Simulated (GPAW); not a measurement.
# P2Ir (P2_1/c): G0W0 on several meshes in GPAW

How does the mesh move the gap of P2Ir (P2_1/c)?

Main program and level: GPAW 26.7.0; LDA and many-body steps on it, plane waves.

## 1. Set-up

It takes space group P2_1/c (No. 14, monoclinic). Conventional cell: a = 5.772 Å, b = 5.807 Å, c = 5.872 Å, α = 90.00°, β = 111.25°, γ = 90.00°. Nearest to P lie 1 P at 2.22 Å and 3 Ir at 2.41 to 2.42 Å. Nearest to P lie 1 P at 2.22 Å and 3 Ir at 2.33 to 2.35 Å. Ir has 6 P at 2.33 to 2.42 Å nearest. Farther neighbours are not listed.

As a file:

```cif
data_structure
_symmetry_space_group_name_H-M 'P 1'
_symmetry_Int_Tables_number 1
_cell_length_a 5.7723
_cell_length_b 5.8067
_cell_length_c 5.8725
_cell_angle_alpha 90.000
_cell_angle_beta 111.251
_cell_angle_gamma 90.000
_cell_volume 183.45
loop_
_atom_site_label
_atom_site_type_symbol
_atom_site_fract_x
_atom_site_fract_y
_atom_site_fract_z
_atom_site_occupancy
P1 P 0.15801 0.88188 0.87029 1
P2 P 0.84199 0.38188 0.62971 1
P3 P 0.84199 0.11812 0.12971 1
P4 P 0.15801 0.61812 0.37029 1
P5 P 0.33432 0.37721 0.18855 1
P6 P 0.66568 0.87721 0.31145 1
P7 P 0.66568 0.62279 0.81145 1
P8 P 0.33432 0.12279 0.68855 1
Ir9 Ir 0.27187 0.49883 0.79158 1
Ir10 Ir 0.72813 0.99883 0.70842 1
Ir11 Ir 0.72813 0.50117 0.20842 1
Ir12 Ir 0.27187 0.00117 0.29158 1
```

The cell and positions are those that the Materials Project relaxed with its own functionals (PBE, PBE+U or r2SCAN), kept fixed. Spin-orbit coupling is left out unless a step names it.

## 2. Empty states on the mesh, 4×2×4 mesh, 627 bands

This step: GPAW 26.7.0; DFT, LDA, plane waves, PAW.

The sums over transitions need many empty states on a uniform mesh; this step solves for them.

Contents of run.py:

```python
import json
import numpy as np
from gpaw.mpi import world
from gpaw import GPAW

calc = GPAW('gs.gpw').fixed_density(kpts={'size': (4, 2, 4), 'gamma': True},
    parallel={'domain': 1, 'band': 1},
    txt='nscf.txt')
calc.diagonalize_full_hamiltonian(nbands=627)
calc.write('full.gpw', mode='all')
res = {}
kpts = calc.get_ibz_k_points()
res['kpts'] = kpts
res['eigenvalues'] = [calc.get_eigenvalues(kpt=k) for k in range(len(kpts))]
res['n_electrons'] = calc.get_number_of_electrons()

if world.rank == 0:
    with open('result.json', 'w') as f:
        json.dump(res, f, default=lambda x: x.tolist())
```

Started as:

```
$ mpirun -n 8 gpaw python run.py
```

Numbers of over 12 decimals in the logs are rounded to 6 here.

Output:

```text
Diagonalizing LCAO Hamiltonian
Converting LCAO to pw mode
convergence criteria:
- Maximum integral of absolute [eigenst]ate change: 4e-08 eV^2 / valence electron
maximum number of iterations: 100

SCF iterations
|iter     |     time |      energy | eigst |  dens |
|iter:   1|  |             | +0.78 |       |
|iter:   2|  |             | -0.61 |       |
|iter:   3|  |             | -1.43 |       |
[...]
|iter:  48|  |             | -7.18 |       |
|iter:  49|  |             | -7.26 |       |
[... further lines of this kind ...]
|iter:  52|  |             | -7.53c|       |
SCF steps: 52
  __  _  _
 | _ |_)|_||  |
 |__||  | ||/\| - 26.7.0

Input parameters:
  mode=PW(ecut=450.000000),
  convergence={'density': 1e-06, 'bands': -3},
  gpts=array([30, 30, 30]),
  kpts=MonkhorstPack(size=(4, 2, 4), gamma=True),
  maxiter=100,
  nbands=62,
  occupations=Occupations(name='fermi-dirac', width=0.001, fixmagmom=False),
  parallel={'domain': 1, 'band': 1},
  xc=XC(name='LDA')
Matrix size: 3985x3985
# Writing to full.gpw (mode='all')
  [... matrices ...]

timing:  # [seconds]
  Total: 197.419  # ━━━━━━━━━━━━━━━━━━━━━━━━━━━━━━━━━━━━━━━━━━━━━━━━━━━━━━━━━
```

The job ended after 4.3 min (8 MPI ranks of Arm Neoverse V1, shared host; peak memory 14 GiB; 33 min of CPU time).

Numbers from this step:

```yaml
gap: 0.6092 eV
k_of_the_valence_top: 0.5, 0.5, 0.5
k_of_the_conduction_bottom: 0, 0, 0
least_direct_gap: 1.517 eV
k_points_computed: 20
lowest_point_of_the_top_converged_band_above_the_valence_top: 112.0280 eV
```

On this mesh the gap is 0.609 eV.

## 3. 4×2×4

Now the one-shot GW correction: screening in the RPA, then the self-energy of the levels asked for.

This step: G0W0 on LDA, plane waves, PAW.

Contents of run.py:

```python
import json
import numpy as np
from gpaw.mpi import world
from gpaw.response.g0w0 import G0W0

gw = G0W0('full.gpw',
    filename='gw',
    kpts=[0, 5, 19],
    bands=(48, 52),
    ecut=78,
    nbands=286,
    integrate_gamma='WS',
    ppa=True)
gw.calculate()
res = {mode: {k: v for k, v in r.items() if k != 'sigma_eskwn'}
       for mode, r in gw.all_results.items()}

if world.rank == 0:
    with open('result.json', 'w') as f:
        json.dump(res, f, default=lambda x: x.tolist())
```

Started as:

```
$ mpirun -n 8 gpaw python run.py
```

Output:

```text
Using integrator: PointIntegrator
FrequencyGridDescriptor(from 0.000+0.000j to 0.000+27.211j eV, 2 points)
Nonperiodic BCs:  [False False False]
Using integrator: PointIntegrator
FrequencyGridDescriptor(from 0.000+0.000j to 0.000+27.211j eV, 2 points)
Nonperiodic BCs:  [False False False]
  ___  _ _ _
 |   || | | |
 | | || | | |
 |__ ||_____|
 |___|

BZ k-points: Symmetries present (total): 2

  [... matrices ...]
32 k-points: 4 x 2 x 4 Monkhorst-Pack grid + [1/8,1/4,1/8]
20 k-points in the irreducible part of the Brillouin zone
       k-points in crystal coordinates                weights
   0:     0.00000000    0.00000000    0.00000000          1/32
   1:     0.00000000    0.00000000    0.25000000          2/32
   2:     0.00000000    0.00000000    0.50000000          1/32
   3:     0.00000000    0.50000000    0.00000000          1/32
   4:     0.00000000    0.50000000    0.25000000          2/32
   5:     0.00000000    0.50000000    0.50000000          1/32
   6:     0.25000000    0.00000000   -0.25000000          2/32
   7:     0.25000000    0.00000000    0.00000000          2/32
   8:     0.25000000    0.00000000    0.25000000          2/32
   9:     0.25000000    0.00000000    0.50000000          2/32
          ...
  19:     0.50000000    0.50000000    0.50000000          1/32

Distributing spins, k-points and bands (1 x 3 x 4) over 8 processes
Number of blocks: 1

Quasi particle states:
k-points (IBZ indices): [0, 5, 19]
Band range: (48, 52)
  [... matrices ...]
Computational parameters:
Plane wave cut-off: 78 eV
Number of bands: 286
Coulomb cutoff: None
Broadening: 0.1 eV

fxc modes: GW
Kernel: RPA
Using Godby-Needs plasmon-pole approximation:
  Fitting energy: i*E0, E0 = 1.000 Hartree
Summing all q:

Calculating screened Coulomb potential
No Coulomb truncation
FrequencyGridDescriptor(from 0.000+0.000j to 0.000+27.211j eV, 2 points)
Removing empty qpoint cache files...

Calculating chi0 body with:
    Ground state adapter containing:
    Number of spins: 1
    Number of kpoints: 32
    Number of irreducible kpoints: 20
    Number of completely occupied states: 50
    Number of partially occupied states: 50
    Occupied states memory: 20.599365234375 M / cpu

    Linear response parametrization:
    q_c: [0.0, 0.0, 0.0]
    Number of frequency points: 2
    Planewave cutoff: 78.0
    Number of bands: 286
    Number of planewaves: 287
    Broadening (eta): 1e-06
    comm.size: 8
    kncomm.size: 8
    blockcomm.size: 1

    Memory estimate of potentially large arrays:
        chi0_wGG: 2.513702 M / cpu
Integrating chi0 body.

Symmetries of q_c:
    Direct symmetries (Uq -> q): 2
    Indirect symmetries (TUq -> q): 0
In total 2 allowed symmetries.

  [... matrices ...]
20 groups of equivalent kpoints. 37.5% reduction.

Integral kind: response function
Integrating chi0 head and wings.

Symmetries of q_c:
    Direct symmetries (Uq -> q): 2
    Indirect symmetries (TUq -> q): 0
In total 2 allowed symmetries.

  [... matrices ...]
20 groups of equivalent kpoints. 37.5% reduction.

Integral kind: response function wings

Calculating chi0 body with:
    Ground state adapter containing:
    Number of spins: 1
    Number of kpoints: 32
    Number of irreducible kpoints: 20
    Number of completely occupied states: 50
    Number of partially occupied states: 50
    Occupied states memory: 20.599365234375 M / cpu

    Linear response parametrization:
[... the further q-points ...]

Results:
f:      Occupation numbers
eps:     KS-eigenvalues [eV]
vxc:     KS vxc [eV]
exx:     Exact exchange [eV]
sigma:   Self-energies [eV]
dsigma:  Self-energy derivatives
Z:       Renormalization factors
qp:      QP-energies [eV]

k-point 0 (0): (0.000, 0.000, 0.000)                GW
band       f     eps     vxc     exx   sigma  dsigma       Z      qp
                                                                   GW
  48   1.000   8.159 -22.416 -24.742   3.077  -0.267   0.789   8.751
  49   1.000   8.281 -22.320 -24.777   3.179  -0.273   0.785   8.848
  50   0.000  10.189 -20.972 -17.717  -2.097  -0.261   0.793  11.108
  51   0.000  10.993 -16.897 -12.833  -3.162  -0.263   0.792  11.708

k-point 1 (5): (0.000, 0.500, 0.500)                GW
band       f     eps     vxc     exx   sigma  dsigma       Z      qp
                                                                   GW
  48   1.000   9.460 -18.380 -19.829   1.876  -0.254   0.797   9.801
  49   1.000   9.460 -18.380 -19.829   1.876  -0.254   0.797   9.801
[...]
k-point 2 (19): (0.500, 0.500, 0.500)                GW
band       f     eps     vxc     exx   sigma  dsigma       Z      qp
                                                                   GW
[...]
49   1.000   9.580 -16.149 -17.031   1.179  -0.248   0.801   9.818
  50   0.000  11.208 -22.611 -18.546  -2.706  -0.254   0.797  12.290
  51   0.000  11.208 -22.611 -18.546  -2.706  -0.254   0.797  12.290
```

Elapsed: 8.6 min, on 8 MPI ranks; peak memory 4.4 GiB.

Numbers from this step:

```
G0W0 gap on the points computed              : 1.290 eV
least direct G0W0 gap on the computed points : 2.120 eV
Z at the valence top                         : 0.8011
Z at the conduction bottom                   : 0.7930
starting gap on the mesh                     : 0.6092 eV
k of the valence top                         : 0.5, 0.5, 0.5
k of the conduction bottom                   : 0, 0, 0
```

The gap on the mesh goes from 0.61 eV to 1.29 eV, a correction of +0.68 eV.

## 4. Empty states on the mesh, 2×2×2 mesh, 296 bands

This step: DFT, LDA, plane waves, PAW.

Contents of run.py:

```python
import json
import numpy as np
from gpaw.mpi import world
from gpaw import GPAW

calc = GPAW('gs.gpw').fixed_density(kpts={'size': (2, 2, 2), 'gamma': True},
    parallel={'domain': 1, 'band': 1},
    txt='nscf.txt')
calc.diagonalize_full_hamiltonian(nbands=296)
calc.write('full.gpw', mode='all')
res = {}
kpts = calc.get_ibz_k_points()
res['kpts'] = kpts
res['eigenvalues'] = [calc.get_eigenvalues(kpt=k) for k in range(len(kpts))]
res['n_electrons'] = calc.get_number_of_electrons()

if world.rank == 0:
    with open('result.json', 'w') as f:
        json.dump(res, f, default=lambda x: x.tolist())
```

Started as:

```
$ mpirun -n 8 gpaw python run.py
```

Output:

```text
Diagonalizing LCAO Hamiltonian
Converting LCAO to pw mode
convergence criteria:
- Maximum integral of absolute [eigenst]ate change: 4e-08 eV^2 / valence electron
maximum number of iterations: 100

SCF iterations
|iter     |     time |      energy | eigst |  dens |
|iter:   1|  |             | +0.78 |       |
|iter:   2|  |             | -0.61 |       |
|iter:   3|  |             | -1.43 |       |
[...]
|iter:  25|  |             | -7.19 |       |
|iter:  26|  |             | -7.33 |       |
|iter:  27|  |             | -7.48c|       |
SCF steps: 27
  __  _  _
 | _ |_)|_||  |
 |__||  | ||/\| - 26.7.0

Input parameters:
  mode=PW(ecut=450.000000),
  convergence={'density': 1e-06, 'bands': -3},
  gpts=array([30, 30, 30]),
  kpts=MonkhorstPack(size=(2, 2, 2), gamma=True),
  maxiter=100,
  nbands=62,
  occupations=Occupations(name='fermi-dirac', width=0.001, fixmagmom=False),
  parallel={'domain': 1, 'band': 1},
  xc=XC(name='LDA')
Matrix size: 3985x3985
# Writing to full.gpw (mode='all')
  [... matrices ...]

timing:  # [seconds]
  Total: 192.536  # ━━━━━━━━━━━━━━━━━━━━━━━━━━━━━━━━━━━━━━━━━━━━━━━━━━━━━━━━━
```

The job ended after 4.4 min (8 MPI ranks; peak memory 9.4 GiB).

Numbers from this step:

```yaml
gap: 0.6092 eV
k_of_the_valence_top: 0.5, 0.5, 0.5
k_of_the_conduction_bottom: 0, 0, 0
least_direct_gap: 1.517 eV
k_points_computed: 8
lowest_point_of_the_top_converged_band_above_the_valence_top: 58.6603 eV
```

On this mesh the gap is 0.609 eV.

## 5. 2×2×2

This step: G0W0 on LDA, plane waves, PAW.

Contents of run.py:

```python
import json
import numpy as np
from gpaw.mpi import world
from gpaw.response.g0w0 import G0W0

gw = G0W0('full.gpw',
    filename='gw',
    kpts=[0, 3, 7],
    bands=(48, 52),
    ecut=78,
    nbands=286,
    integrate_gamma='WS',
    ppa=True)
gw.calculate()
res = {mode: {k: v for k, v in r.items() if k != 'sigma_eskwn'}
       for mode, r in gw.all_results.items()}

if world.rank == 0:
    with open('result.json', 'w') as f:
        json.dump(res, f, default=lambda x: x.tolist())
```

Started as:

```
$ mpirun -n 8 gpaw python run.py
```

Output:

```text
Using integrator: PointIntegrator
FrequencyGridDescriptor(from 0.000+0.000j to 0.000+27.211j eV, 2 points)
Nonperiodic BCs:  [False False False]
Using integrator: PointIntegrator
FrequencyGridDescriptor(from 0.000+0.000j to 0.000+27.211j eV, 2 points)
Nonperiodic BCs:  [False False False]
  ___  _ _ _
 |   || | | |
 | | || | | |
 |__ ||_____|
 |___|

BZ k-points: Symmetries present (total): 2

  [... matrices ...]
8 k-points: 2 x 2 x 2 Monkhorst-Pack grid + [1/4,1/4,1/4]
8 k-points in the irreducible part of the Brillouin zone
       k-points in crystal coordinates                weights
   0:     0.00000000    0.00000000    0.00000000          1/8
   1:     0.00000000    0.00000000    0.50000000          1/8
   2:     0.00000000    0.50000000    0.00000000          1/8
[...]
6:     0.50000000    0.50000000    0.00000000          1/8
   7:     0.50000000    0.50000000    0.50000000          1/8

Distributing spins, k-points and bands (1 x 3 x 4) over 8 processes
Number of blocks: 1

Quasi particle states:
k-points (IBZ indices): [0, 3, 7]
Band range: (48, 52)
  [... matrices ...]
Computational parameters:
Plane wave cut-off: 78 eV
Number of bands: 286
Coulomb cutoff: None
Broadening: 0.1 eV

fxc modes: GW
Kernel: RPA
Using Godby-Needs plasmon-pole approximation:
  Fitting energy: i*E0, E0 = 1.000 Hartree
Summing all q:

Calculating screened Coulomb potential
No Coulomb truncation
FrequencyGridDescriptor(from 0.000+0.000j to 0.000+27.211j eV, 2 points)
Removing empty qpoint cache files...

Calculating chi0 body with:
    Ground state adapter containing:
    Number of spins: 1
    Number of kpoints: 8
    Number of irreducible kpoints: 8
    Number of completely occupied states: 50
    Number of partially occupied states: 50
[...]
chi0_wGG: 2.513702 M / cpu
Integrating chi0 body.

Symmetries of q_c:
    Direct symmetries (Uq -> q): 2
    Indirect symmetries (TUq -> q): 0
In total 2 allowed symmetries.

  [... matrices ...]
8 groups of equivalent kpoints. 0.0% reduction.

Integral kind: response function
Integrating chi0 head and wings.

Symmetries of q_c:
    Direct symmetries (Uq -> q): 2
    Indirect symmetries (TUq -> q): 0
In total 2 allowed symmetries.

  [... matrices ...]
8 groups of equivalent kpoints. 0.0% reduction.

Integral kind: response function wings

Calculating chi0 body with:
    Ground state adapter containing:
    Number of spins: 1
    Number of kpoints: 8
    Number of irreducible kpoints: 8
    Number of completely occupied states: 50
    Number of partially occupied states: 50
    Occupied states memory: 20.599365234375 M / cpu

    Linear response parametrization:
[... the further q-points ...]

Results:
f:      Occupation numbers
eps:     KS-eigenvalues [eV]
vxc:     KS vxc [eV]
exx:     Exact exchange [eV]
sigma:   Self-energies [eV]
dsigma:  Self-energy derivatives
Z:       Renormalization factors
qp:      QP-energies [eV]

k-point 0 (0): (0.000, 0.000, 0.000)                GW
band       f     eps     vxc     exx   sigma  dsigma       Z      qp
                                                                   GW
  48   1.000   8.159 -22.416 -24.775   3.125  -0.269   0.788   8.762
  49   1.000   8.281 -22.320 -24.773   3.176  -0.274   0.785   8.848
  50   0.000  10.189 -20.972 -17.654  -2.169  -0.263   0.792  11.099
[...]
k-point 1 (3): (0.000, 0.500, 0.500)                GW
band       f     eps     vxc     exx   sigma  dsigma       Z      qp
                                                                   GW
[...]
k-point 2 (7): (0.500, 0.500, 0.500)                GW
band       f     eps     vxc     exx   sigma  dsigma       Z      qp
                                                                   GW
[...]
50   0.000  11.208 -22.611 -18.362  -2.871  -0.257   0.796  12.304
  51   0.000  11.208 -22.611 -18.362  -2.871  -0.257   0.796  12.304
```

Run time: 9.6 min. Hardware: 8 MPI ranks; peak memory 3.8 GiB.

Numbers from this step:

* G0W0 gap on the points computed: 1.290 eV
* least direct G0W0 gap on the computed points: 2.106 eV
* Z at the valence top: 0.7990
* Z at the conduction bottom: 0.7919
* starting gap on the mesh: 0.6092 eV
* k of the valence top: 0.5, 0.5, 0.5
* k of the conduction bottom: 0, 0, 0

Against G0W0 in GPAW (4×2×4 mesh, 286 bands, screening to 78 eV, Godby-Needs plasmon pole), the gap moves by −0.0002 eV.

## 6. The runs together

Times are wall times on 8 MPI ranks of Arm Neoverse V1, shared host. The host was busy with other work, so they are no guide to cost.

```csv
run,mesh,bands,screening cutoff (eV),DFT gap (eV),gap on the mesh (eV),direct (eV),time
4×2×4,4×2×4,286,78,0.609,1.290,2.120,8.6 min
2×2×2,2×2×2,286,78,0.609,1.290,2.106,9.6 min
```

## 7. Outcome

```
4×2×4        : 1.290 eV
2×2×2        : 1.290 eV
known limits : not at the basis limit; no spin polarisation; d states lean on the start; no spin-orbit coupling; coarse k mesh
```

**Reading.** 2×2×2: no change against 4×2×4. Bands and cutoff are finite, so the gap is not at the basis limit. The miss can reach some tenths of an eV and take either sign; the mesh is an error of its own. These stock PAW sets were not made for GW. In the G0W0 runs levels were corrected at 3 k points alone, so a gap called «on the mesh» is the least over those, and an edge elsewhere would be missed. The 4×2×4 mesh is coarse for this cell, which bears on the long-range parts of exchange and screening. The runs have no spin polarisation. For a closed low-spin shell that is the natural state; where a d or f shell is open it is a constraint, and the gap is then not the crystal's own. With d states at the gap, one-shot GW leans hard on its start. The many-body steps are scalar-relativistic: spin-orbit coupling is not in them.

[Paths, hosts, dates, memory and timing lines, banners, echoed tables and standing remarks are left out of the program output.]

[Logs are printed without paths, hosts, clocks, repeated set-up lines and the standing remarks that a program may print on its own settings, such as how far it seeks lower states.]

[Runs of the session that timed out or met a known fault of the program may be left out.]

[Hosts, paths, dates, database ids (printed as entryN), source tags and the programs' standing remarks are cut or masked in the printed files.]
